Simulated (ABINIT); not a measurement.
BeTe (F-43m), treated twice.

It takes space group F-43m (No. 216, cubic). Conventional cell: a = 5.663 Å, b = 5.663 Å, c = 5.663 Å, α = 90.00°, β = 90.00°, γ = 90.00°. Be has 4 Te at 2.45 Å nearest. Nearest to Te lie 4 Be at 2.45 Å. Farther neighbours and most contacts between anions are not listed.

```xyz
2
Lattice="0.0000 2.8315 2.8315 2.8315 0.0000 2.8315 2.8315 2.8315 0.0000" Properties=species:S:1:pos:R:3 pbc="T T T"
Be    0.0000    0.0000    0.0000
Te    4.2472    4.2472    4.2472
```

The cell and positions are those that the Materials Project relaxed with its own functionals (PBE, PBE+U or r2SCAN), kept fixed. Spin-orbit coupling is left out unless a run names it.

The first (ABINIT, G0W0 on PBE, norm-conserving files, 4×4×4 mesh, 83 bands, screening to 136.1 eV, Godby-Needs plasmon pole) moved the gap on the mesh from 2.03 eV to 3.31 eV.

Q: What gap does the second give (ABINIT, QSGW on PBE, norm-conserving files, 4×4×4 mesh, 83 bands, screening to 136.1 eV, Godby-Needs plasmon pole, carried to self-consistency)?

3.96 eV, that is +0.65 eV from the first. Updating levels and orbitals weakens the screening, and without vertex terms the gap overshoots.

The 4×4×4 mesh is coarse for this cell, which bears on the long-range parts of exchange and screening.

The norm-conserving file of at least one element keeps a d shell over frozen s and p shells of the same row. Exchange with those shells is missing from the self-energy, an error of 0.3 to 0.9 eV in cases checked, whose sign depends on which edge lies on those atoms.

Measured cost of this study's runs, whether or not they are used above (ABINIT, PBE, BeTe, 2 atoms, cutoff 38 Ha), all on 8 MPI ranks of Arm Neoverse V2, shared host:

| run | k-mesh | bands | screening cutoff | frequencies | runs | wall time |
| --- | --- | --- | --- | --- | --- | --- |
| SCF | 6×6×6 | – | – | – | 1 | 5.4 s |
| states at fixed density | 4×4×4 | 91 | – | – | 1 | 9.3 s |
| screening | 4×4×4 | 83 | 5 Ha | plasmon pole | 1 | 8.9 s |
| G0W0 self-energy | 4×4×4 | 83 | 5 Ha | plasmon pole | 1 | 3.8 s |
| QSGW self-energy, one cycle | 4×4×4 | 83 | 5 Ha | plasmon pole | 3 | 75 to 76 s each |
| screening, one cycle | 4×4×4 | 83 | 5 Ha | plasmon pole | 4 | 2.9 to 8.3 s each |

Each time is that of one step. Some steps read the files of earlier runs, which need not all be listed here.

[Paths, hosts, dates, memory and timing lines, banners, echoed tables and standing remarks are left out of the program output.]

[Logs are printed without paths, hosts, clocks, repeated set-up lines and the standing remarks that a program may print on its own settings, such as how far it seeks lower states.]

[Runs of the session that timed out or met a known fault of the program may be left out.]

[Hosts, paths, dates, database ids (printed as entryN), source tags and the programs' standing remarks are cut or masked in the printed files.]

[G0W0 gaps are taken among the corrected bands and points alone; a level outside them can change the order at an edge.]

[Where the unnamed code stands beside ABINIT at settings called matched, ABINIT's density can come from a denser mesh and the files from another edition; pairs whose starting gaps differed by over 0.03 eV were left out, so agreement reads better than it is.]
